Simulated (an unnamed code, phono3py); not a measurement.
# SrCl2 (Fm-3m): thermal conductivity with phono3py, part 5 of 6

Wanted: the sensitivity of κ of SrCl2 to the choices of the transport step.

Experimental results on record:
- thermal conductivity 2.3 W/m/K near room temperature (given in “Predicting the lattice thermal conductivity of solids by solving the Boltzmann transport equation: AFLOW - AAPL an automated, accurate and efficient framework”, 2017, arXiv:1611.05481)

phono3py 4.10.0; DFT RPBE, scalar-relativistic, plane waves, PAW; phono3py on the unnamed code's force constants.

So far, κ at 300 K (W/m/K): step 2 (relaxation-time solution) 0.958; step 16 (q-mesh of the transport sums 11×11×11, solver LBTE) 0.916; step 17 (solver RTA with coherences (SMM19)) 1.20; step 18 (delta function Gaussian, sigma 0.05 THz) 0.955; step 19 (delta function Gaussian, sigma 0.2 THz) 0.944.

## 21. Without the dipole term, third order supercell 2×2×2, supercell 4×4×4

Dropping the dipole term shows how much the LO–TO splitting matters for scattering.

Input file phono3py.yaml:

```yaml
phono3py:
  version: "4.10.0"
  frequency_unit_conversion_factor: 15.633302
  symmetry_tolerance: 1.00000e-05

physical_unit:
  atomic_mass: "AMU"
  length: "angstrom"

space_group:
  type: "Fm-3m"
  number: 225
  Hall_symbol: "-F 4 2 3"

primitive_matrix:
- [  1.000000000000000,  0.000000000000000,  0.000000000000000 ]
- [  0.000000000000000,  1.000000000000000,  0.000000000000000 ]
- [  0.000000000000000,  0.000000000000000,  1.000000000000000 ]

supercell_matrix:
- [   2,   0,   0 ]
- [   0,   2,   0 ]
- [   0,   0,   2 ]

# [primitive_cell block left out]
unit_cell:
  lattice:
  - [     0.000000000000000,     3.590749245100000,     3.590749245100000 ] # a
  - [     3.590749245100000,     0.000000000000000,     3.590749245100000 ] # b
  - [     3.590749245100000,     3.590749245100000,     0.000000000000000 ] # c
  points:
  - symbol: Sr # 1
    coordinates: [  0.000000000000000,  0.000000000000000,  0.000000000000000 ]
    mass: 87.620000
    reduced_to: 1
  - symbol: Cl # 2
    coordinates: [  0.250000000000000,  0.250000000000000,  0.250000000000000 ]
    mass: 35.450000
    reduced_to: 2
  - symbol: Cl # 3
    coordinates: [  0.750000000000000,  0.750000000000000,  0.750000000000000 ]
    mass: 35.450000
    reduced_to: 3

# [supercell block left out]
phonon_supercell_matrix:
- [   4,   0,   0 ]
- [   0,   4,   0 ]
- [   0,   0,   4 ]

# [phonon_primitive_cell block left out]
# [phonon_supercell block left out]
nac:
  born_effective_charge:
  - # 1 (Sr)
    - [  2.511765244403419,  0.000000000000000,  0.000000000000000 ]
    - [  0.000000000000000,  2.511765244403419,  0.000000000000000 ]
    - [  0.000000000000000,  0.000000000000000,  2.511765244403419 ]
  - # 2 (Cl)
    - [ -1.255882622201709,  0.000000000000000,  0.000000000000000 ]
    - [  0.000000000000000, -1.255882622201710,  0.000000000000000 ]
    - [  0.000000000000000,  0.000000000000000, -1.255882622201710 ]
  - # 3 (Cl)
    - [ -1.255882622201709,  0.000000000000000,  0.000000000000000 ]
    - [  0.000000000000000, -1.255882622201710,  0.000000000000000 ]
    - [  0.000000000000000,  0.000000000000000, -1.255882622201710 ]
  dielectric_constant:
    - [  2.743242495933130,  0.000000000000000,  0.000000000000000 ]
    - [  0.000000000000000,  2.743242495933130,  0.000000000000000 ]
    - [  0.000000000000000,  0.000000000000000,  2.743242495933130 ]
  unit_conversion_factor: 14.399645
```

Command:

```sh
> phono3py phono3py.yaml --mesh 15 15 15 --br --isotope --nonac --ts 100 300 600
```

Output:

```text
Rust backend (phonors) using rayon (4 threads).
Running in phono3py.load mode.
Spglib version 2.8.0
----------------------------- General settings -----------------------------
Run mode: conductivity-RTA
HDF5 data compression filter: gzip
Crystal structure was read from "phono3py.yaml".
Supercell (dim): [2 2 2]
Phonon supercell (dim-fc2): [4 4 4]
Primitive matrix:
  [1. 0. 0.]
  [0. 1. 0.]
  [0. 0. 1.]
Spacegroup: Fm-3m (225)
Use -v option to watch primitive cell, unit cell, and supercell structures.
fc3 was read from "fc3.hdf5".
fc2 was read from "fc2.hdf5".
----------------------------- Force constants ------------------------------
Max drift of fc3: -0.00000000 (xzx) -0.00000000 (xzx) -0.00000000 (xxz)
Max drift of fc2: -0.00000000 (zz) -0.00000000 (zz)
--------------------------- Calculation settings ---------------------------
BZ integration: Tetrahedron-method
Temperature:  100.0  300.0  600.0
Cutoff frequency: 0.01
Mesh sampling: [ 15 15 15 ]
Generating grid system ... [ 15 15 15 ]
fc3-r2q-transformation over three atoms: True
--------------------------- Phonon calculations ----------------------------
Running harmonic phonon calculations...
-------------------- Lattice thermal conductivity (RTA) --------------------
Running heat capacity calculations...
Running velocity calculations...
Running isotope scattering calculations with tetrahedron method...
======================= Grid point 0 (1/120) =======================
q-point: ( 0.00  0.00  0.00)
Boundary mean free path (millimeter): 1000.000
Mass variance parameters: 6.10e-05 5.83e-04 5.83e-04
Number of triplets: 120
Frequency     group velocity (x, y, z)     |gv|
  -0.000   (   0.000    0.000    0.000)    0.000
  -0.000   (   0.000    0.000    0.000)    0.000
  -0.000   (   0.000    0.000    0.000)    0.000
   3.209   (   0.000    0.000    0.000)    0.000
   3.209   (   0.000    0.000    0.000)    0.000
   3.209   (   0.000    0.000    0.000)    0.000
   4.769   (   0.000    0.000    0.000)    0.000
   4.769   (   0.000    0.000    0.000)    0.000
   4.769   (   0.000    0.000    0.000)    0.000
======================= Grid point 1 (2/120) =======================
q-point: ( 0.07  0.00  0.00)
Boundary mean free path (millimeter): 1000.000
Mass variance parameters: 6.10e-05 5.83e-04 5.83e-04
Number of triplets: 344
Frequency     group velocity (x, y, z)     |gv|
   0.381   ( -13.577   13.577   13.577)   23.516
   0.381   ( -13.577   13.577   13.577)   23.516
   0.594   ( -21.022   21.022   21.022)   36.411
   3.229   (  -1.311    1.311    1.311)    2.270
   3.229   (  -1.311    1.311    1.311)    2.270
   3.649   ( -28.089   28.089   28.089)   48.652
   4.752   (   1.230   -1.230   -1.230)    2.131
[...]
[117 grid points left out]
======================= Grid point 802 (120/120) =======================
q-point: (-0.27  0.47  0.20)
Boundary mean free path (millimeter): 1000.000
Mass variance parameters: 6.10e-05 5.83e-04 5.83e-04
Number of triplets: 904
Frequency     group velocity (x, y, z)     |gv|
[...]
1.927   ( -13.439   -8.437    0.000)   15.868
   2.031   (   1.293   -0.251   -0.000)    1.318
   2.985   (   0.373   18.925   -0.000)   18.928
   3.150   (   2.447  -17.984    0.000)   18.149
   3.835   (   0.426   26.433   -0.000)   26.436
   4.085   (  -1.841  -24.856    0.000)   24.924
   5.207   (   2.717    1.633   -0.000)    3.170
   5.544   (   1.724   -1.262   -0.000)    2.137
=================== End of collection of collisions ===================
----------- Thermal conductivity (W/m-k) with tetrahedron method -----------
#  T(K)        xx         yy         zz         yz         xz         xy
  100.0       2.860      2.860      2.860     -0.000     -0.000      0.000
  300.0       0.952      0.952      0.952     -0.000     -0.000      0.000
  600.0       0.477      0.477      0.477     -0.000     -0.000      0.000

Thermal conductivity related properties were written into
"kappa-m151515.hdf5".
Summary of calculation was written in "phono3py.yaml".
```

Run time: 11 s. Hardware: 4 threads of Arm Neoverse V1, shared host; peak memory 0.26 GiB; 39 s of CPU time.

Read from the output:

| Quantity | Value |
| --- | --- |
| κ at 300 K | 0.9517 W/m/K |
| κ xx, yy, zz at 300 K | 0.9517, 0.9517, 0.9517 W/m/K |

W/m/K. Kappa, by row:

```
T (K)      xx      yy      zz  yz  xz  xy
  100    2.86    2.86    2.86   0   0   0
  300  0.9517  0.9517  0.9517   0   0   0
  600  0.4768  0.4768  0.4768   0   0   0
```

κ at 300 K goes from 0.958 to 0.952 W/(m K). The supercell's own wavevectors keep most of the splitting, so this tests the interpolation near the zone centre.

## 22. A changed mass, third order supercell 2×2×2, supercell 4×4×4

Changing one mass at fixed force constants separates the effect of mass from that of bonding.

phono3py.yaml is that of step 21.

Command:

```sh
> phono3py phono3py.yaml --mesh 15 15 15 --br --mass 87.620 17.725 17.725 --ts 100 300 600
```

Output:

```text
[banner, memory and clock lines left out]
Rust backend (phonors) using rayon (4 threads).
Running in phono3py.load mode.
Spglib version 2.8.0
----------------------------- General settings -----------------------------
Run mode: conductivity-RTA
HDF5 data compression filter: gzip
Crystal structure was read from "phono3py.yaml".
Supercell (dim): [2 2 2]
Phonon supercell (dim-fc2): [4 4 4]
Primitive matrix:
  [1. 0. 0.]
  [0. 1. 0.]
  [0. 0. 1.]
Spacegroup: Fm-3m (225)
Use -v option to watch primitive cell, unit cell, and supercell structures.
NAC parameters were read from "phono3py.yaml".
fc3 was read from "fc3.hdf5".
fc2 was read from "fc2.hdf5".
----------------------------- Force constants ------------------------------
Max drift of fc3: -0.00000000 (xzx) -0.00000000 (xzx) -0.00000000 (xxz)
Max drift of fc2: -0.00000000 (zz) -0.00000000 (zz)
--------------------------- Calculation settings ---------------------------
Non-analytical term correction (NAC): True
NAC unit conversion factor:  14.39964
BZ integration: Tetrahedron-method
Temperature:  100.0  300.0  600.0
Cutoff frequency: 0.01
Mesh sampling: [ 15 15 15 ]
Generating grid system ... [ 15 15 15 ]
fc3-r2q-transformation over three atoms: True
--------------------------- Phonon calculations ----------------------------
  PRB 50, 13035(R) (1994), PRB 55, 10355 (1997)
  G-cutoff distance: 0.92, Number of G-points: 307, Lambda: 0.16
Running harmonic phonon calculations...
-------------------- Lattice thermal conductivity (RTA) --------------------
Running heat capacity calculations...
Running velocity calculations...
======================= Grid point 0 (1/120) =======================
q-point: ( 0.00  0.00  0.00)
Boundary mean free path (millimeter): 1000.000
Number of triplets: 120
Frequency     group velocity (x, y, z)     |gv|
  -0.000   (   0.000    0.000    0.000)    0.000
  -0.000   (   0.000    0.000    0.000)    0.000
  -0.000   (   0.000    0.000    0.000)    0.000
   3.999   (   0.000    0.000    0.000)    0.000
   3.999   (   0.000    0.000    0.000)    0.000
   3.999   (   0.000    0.000    0.000)    0.000
   6.745   (   0.000    0.000    0.000)    0.000
   6.745   (   0.000    0.000    0.000)    0.000
   6.745   (   0.000    0.000    0.000)    0.000
======================= Grid point 1 (2/120) =======================
q-point: ( 0.07  0.00  0.00)
Boundary mean free path (millimeter): 1000.000
Number of triplets: 344
Frequency     group velocity (x, y, z)     |gv|
   0.439   ( -15.444   15.444   15.444)   26.750
   0.439   ( -15.444   15.444   15.444)   26.750
   0.660   ( -23.381   23.381   23.381)   40.497
   4.029   (  -2.169    2.169    2.169)    3.758
   4.029   (  -2.169    2.169    2.169)    3.758
   6.722   (   1.619   -1.619   -1.619)    2.804
   6.722   (   1.619   -1.619   -1.619)    2.804
[...]
[117 grid points left out]
======================= Grid point 802 (120/120) =======================
q-point: (-0.27  0.47  0.20)
Boundary mean free path (millimeter): 1000.000
Number of triplets: 904
Frequency     group velocity (x, y, z)     |gv|
[...]
2.370   (  -1.443   10.280   -0.000)   10.381
   2.714   ( -17.226   -9.788    0.000)   19.813
   2.977   (  -0.923   21.513   -0.000)   21.533
   3.184   (  -1.992  -20.312    0.000)   20.409
   5.413   (   0.962   39.719   -0.000)   39.731
   5.781   (  -2.493  -35.933    0.000)   36.019
   7.347   (   3.134    3.204   -0.000)    4.482
   7.844   (   2.137   -2.719    0.000)    3.459
=================== End of collection of collisions ===================
----------- Thermal conductivity (W/m-k) with tetrahedron method -----------
#  T(K)        xx         yy         zz         yz         xz         xy
  100.0       3.261      3.261      3.261     -0.000     -0.000      0.000
  300.0       1.094      1.094      1.094     -0.000     -0.000      0.000
  600.0       0.549      0.549      0.549     -0.000     -0.000      0.000

Thermal conductivity related properties were written into
"kappa-m151515.hdf5".
Summary of calculation was written in "phono3py.yaml".
```

Run time: 8.8 s. Hardware: 4 threads; peak memory 0.26 GiB.

Read from the output:

* κ at 300 K: 1.094 W/m/K
* κ xx, yy, zz at 300 K: 1.094, 1.094, 1.094 W/m/K

W/m/K. Kappa, by row:

```
T (K)      xx      yy      zz  yz  xz  xy
  100   3.261   3.261   3.261   0   0   0
  300   1.094   1.094   1.094   0   0   0
  600  0.5494  0.5494  0.5494   0   0   0
```

Without isotope scattering in either run, κ at 300 K goes from 0.962 to 1.09 W/(m K).

## 23. Mass disorder, third order supercell 2×2×2, supercell 4×4×4

A larger mass variance on the sites of one element stands in for alloying.

phono3py.yaml is that of step 22.

Command:

```sh
> phono3py phono3py.yaml --mesh 15 15 15 --br --isotope --mv 0.1 0.0005827 0.0005827 --ts 50 100 150 200 300 400 500 600 800
```

Output:

```text
[banner, memory and clock lines left out]
Rust backend (phonors) using rayon (4 threads).
Running in phono3py.load mode.
Spglib version 2.8.0
----------------------------- General settings -----------------------------
Run mode: conductivity-RTA
HDF5 data compression filter: gzip
Crystal structure was read from "phono3py.yaml".
Supercell (dim): [2 2 2]
Phonon supercell (dim-fc2): [4 4 4]
Primitive matrix:
  [1. 0. 0.]
  [0. 1. 0.]
  [0. 0. 1.]
Spacegroup: Fm-3m (225)
Use -v option to watch primitive cell, unit cell, and supercell structures.
NAC parameters were read from "phono3py.yaml".
fc3 was read from "fc3.hdf5".
fc2 was read from "fc2.hdf5".
----------------------------- Force constants ------------------------------
Max drift of fc3: -0.00000000 (xzx) -0.00000000 (xzx) -0.00000000 (xxz)
Max drift of fc2: -0.00000000 (zz) -0.00000000 (zz)
--------------------------- Calculation settings ---------------------------
Non-analytical term correction (NAC): True
NAC unit conversion factor:  14.39964
BZ integration: Tetrahedron-method
Temperature:  50.0  100.0  150.0  200.0  300.0 ... 800.0
Cutoff frequency: 0.01
Mesh sampling: [ 15 15 15 ]
Generating grid system ... [ 15 15 15 ]
fc3-r2q-transformation over three atoms: True
--------------------------- Phonon calculations ----------------------------
  PRB 50, 13035(R) (1994), PRB 55, 10355 (1997)
  G-cutoff distance: 0.92, Number of G-points: 307, Lambda: 0.16
Running harmonic phonon calculations...
-------------------- Lattice thermal conductivity (RTA) --------------------
Running heat capacity calculations...
Running velocity calculations...
Running isotope scattering calculations with tetrahedron method...
======================= Grid point 0 (1/120) =======================
q-point: ( 0.00  0.00  0.00)
Boundary mean free path (millimeter): 1000.000
Mass variance parameters: 1.00e-01 5.83e-04 5.83e-04
Number of triplets: 120
Frequency     group velocity (x, y, z)     |gv|
  -0.000   (   0.000    0.000    0.000)    0.000
  -0.000   (   0.000    0.000    0.000)    0.000
  -0.000   (   0.000    0.000    0.000)    0.000
   3.209   (   0.000    0.000    0.000)    0.000
   3.209   (   0.000    0.000    0.000)    0.000
   3.209   (   0.000    0.000    0.000)    0.000
   4.769   (   0.000    0.000    0.000)    0.000
   4.769   (   0.000    0.000    0.000)    0.000
   4.769   (   0.000    0.000    0.000)    0.000
======================= Grid point 1 (2/120) =======================
q-point: ( 0.07  0.00  0.00)
Boundary mean free path (millimeter): 1000.000
Mass variance parameters: 1.00e-01 5.83e-04 5.83e-04
Number of triplets: 344
Frequency     group velocity (x, y, z)     |gv|
   0.389   ( -13.795   13.795   13.795)   23.894
   0.389   ( -13.795   13.795   13.795)   23.894
   0.583   ( -20.707   20.707   20.707)   35.865
   3.219   (  -0.677    0.677    0.677)    1.172
   3.219   (  -0.677    0.677    0.677)    1.172
   4.754   (   1.119   -1.119   -1.119)    1.938
   4.754   (   1.119   -1.119   -1.119)    1.938
[...]
[117 grid points left out]
======================= Grid point 802 (120/120) =======================
q-point: (-0.27  0.47  0.20)
Boundary mean free path (millimeter): 1000.000
Mass variance parameters: 1.00e-01 5.83e-04 5.83e-04
Number of triplets: 904
Frequency     group velocity (x, y, z)     |gv|
[...]
1.920   ( -12.710   -7.222    0.000)   14.619
   2.027   (   2.004    0.346   -0.000)    2.034
   2.977   (  -0.742   21.497   -0.000)   21.510
   3.166   (   1.474  -19.849    0.000)   19.904
   3.831   (   0.667   26.884   -0.000)   26.893
   4.090   (  -2.201  -25.459    0.000)   25.554
   5.208   (   2.230    2.267   -0.000)    3.180
   5.548   (   1.183   -1.843    0.000)    2.190
=================== End of collection of collisions ===================
----------- Thermal conductivity (W/m-k) with tetrahedron method -----------
#  T(K)        xx         yy         zz         yz         xz         xy
   50.0       2.542      2.542      2.542     -0.000     -0.000      0.000
  100.0       1.654      1.654      1.654     -0.000     -0.000      0.000
  150.0       1.241      1.241      1.241     -0.000     -0.000      0.000
  200.0       0.998      0.998      0.998     -0.000     -0.000      0.000
  300.0       0.721      0.721      0.721     -0.000     -0.000      0.000
  400.0       0.568      0.568      0.568     -0.000     -0.000      0.000
  500.0       0.469      0.469      0.469     -0.000     -0.000      0.000
  600.0       0.401      0.401      0.401     -0.000     -0.000      0.000
  800.0       0.311      0.311      0.311     -0.000     -0.000      0.000

Thermal conductivity related properties were written into
"kappa-m151515.hdf5".
Summary of calculation was written in "phono3py.yaml".
```

The job ended after 11 s (4 threads; peak memory 0.26 GiB).

Read from the output:

```yaml
kappa_at_300_k: 0.7212 W/m/K
kappa_xx_yy_zz_at_300_k: 0.7212, 0.7212, 0.7212 W/m/K
```

W/m/K. Kappa, by row:

```
T (K)      xx      yy      zz  yz  xz  xy
   50   2.542   2.542   2.542   0   0   0
  100   1.654   1.654   1.654   0   0   0
  150   1.241   1.241   1.241   0   0   0
  200  0.9976  0.9976  0.9976   0   0   0
  300  0.7212  0.7212  0.7212   0   0   0
  400  0.5676  0.5676  0.5676   0   0   0
  500  0.4692  0.4692  0.4692   0   0   0
  600  0.4006  0.4006  0.4006   0   0   0
  800  0.3107  0.3107  0.3107   0   0   0
```

κ at 300 K goes from 0.958 in the base run to 0.721 W/(m K).

[end of part 5 of 6]

[Long decimals in the printed logs are rounded to 6 places.]

[Logs are printed without paths, hosts, clocks, repeated set-up lines and the standing remarks that a program may print on its own settings, such as how far it seeks lower states.]

[Hosts, paths, dates, database ids (printed as entryN), source tags and the programs' standing remarks are cut or masked in the printed files.]

[Where the starting crystal was built by hand or by swapping elements, it need not be the compound's stable phase.]

[A step with changed settings may run another functional than the one named; its input shows which.]

[Pressures of single members of a volume series are the stress at the run's cutoff; with an incomplete basis they can lie off −dE/dV of the same runs, and they are not shown converged.]
